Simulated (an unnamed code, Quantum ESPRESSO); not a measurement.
# Pt: vibrational entropy S against temperature, fitted and tested on a withheld row

System: Pt, 1 Pt in the cell, space group Fm-3m. Cell as run: a = 2.805, b = 2.805, c = 2.805 Å, angles 60.0, 60.0, 60.0°, 1 atoms.

Method: DFT PBE, scalar-relativistic, plane waves, PseudoDojo norm-conserving pseudopotentials (Quantum ESPRESSO 7.5). Settings shared by all rows: cutoff 84 Ry, 16×16×16 k-mesh, Marzari-Vanderbilt occupations, smearing width 0.02 Ry, 4×4×4 q-mesh, acoustic sum rule “crystal”, DOS mesh 20×20×20. λ is 0.48 by Gaussian broadening on the dense mesh and 0.55 by the unnamed code's sums without a broadening; neither is converged in the meshes. These are harmonic frequencies at zero temperature: anharmonic shifts and linewidths and thermal expansion are left out. Spin-orbit coupling is left out, which can matter for the heavy elements here. The cutoff lies under the value recommended for these files.

Harmonic thermodynamic functions per atom, summed over the density of states scaled to three modes an atom; melting is ignored.

The table, with one value held back:

| temperature (K) | vibrational entropy S (J/mol-atom/K) |
| --- | --- |
| 0 | 0.00 |
| 50 | 6.32 |
| 100 | 17.51 |
| 200 | 32.77 |
| 300 | 42.48 |
| 400 | 49.50 |
| 500 | 55.00 |
| 600 | 59.51 |
| 700 | ? |
| 800 | 66.65 |
| 900 | 69.58 |
| 1000 | 72.20 |

Q: What vibrational entropy S should the row at temperature = 700 K hold? Fit a suitable law to the other rows.

**Law.** At high temperature the harmonic entropy is S = 3R [ln(T/θ₀) + 1] + b/T², with kθ₀ the geometric mean of ħω, so S − 3R ln T is a straight line in 1/T² (3R = 24.943 J/(mol K), T in K). Only rows from 300 K up are used. In symbols, S − 3R ln T = c0 + c1 (10⁴/T²), with vibrational entropy S in J/mol-atom/K.

**Fit.** Least squares on 7 rows: the means are 0.0399084 for 10⁴/T² and -100.013 for S − 3R ln T; the sums about the means are Sxx = 0.00797109 and Sxy = 0.0244407. So c1 = Sxy/Sxx = 3.0662 and c0 = -100.013 − c1 × 0.0399084 = -100.135.

| temperature (K) | 10⁴/T² | S − 3R ln T | computed | fit | computed − fit |
| --- | --- | --- | --- | --- | --- |
| 300 | 0.11111 | -99.7917 | 42.48 | 42.477 | 0.003 |
| 400 | 0.0625 | -99.9475 | 49.50 | 49.504 | -0.004 |
| 500 | 0.04 | -100.0135 | 55.00 | 55.001 | -0.001 |
| 600 | 0.027778 | -100.0512 | 59.51 | 59.511 | -0.001 |
| 800 | 0.015625 | -100.0869 | 66.65 | 66.650 | 0.000 |
| 900 | 0.012346 | -100.0949 | 69.58 | 69.578 | 0.002 |
| 1000 | 0.01 | -100.1029 | 72.20 | 72.199 | 0.001 |

The intercept is 3R (1 − ln θ₀), so θ₀ = exp(1 − c0/3R) = 151 K, or 105 cm⁻¹.

**Prediction.** At temperature = 700 K, 10⁴/T² = 0.020408, the fit gives S − 3R ln T = -100.0724, so the law predicts 63.334 J/mol-atom/K. The computed value is 63.34 J/mol-atom/K, within one unit of its last digit of the prediction. The row lies between fitted rows, so this is an interpolation.

Measured cost of this study's runs, whether or not they are used above (PBE, Pt, 1 atom, k-mesh 16×16×16, cutoff 84 Ry, q-mesh 4×4×4), on shared hosts:

| program | run | hardware | wall time |
| --- | --- | --- | --- |
| Quantum ESPRESSO's ph.x | phonons by linear response | 4 MPI ranks of Arm Neoverse V2 | 48 min |
| Quantum ESPRESSO's matdyn.x | phonon density of states, Eliashberg function | 1 thread of Arm Neoverse V2 | 23 s |

Each time is that of one step. Some steps read the files of earlier runs, which need not all be listed here.

[Hosts, paths, dates, database ids (printed as entryN), source tags and the programs' standing remarks are cut or masked in the printed files.]
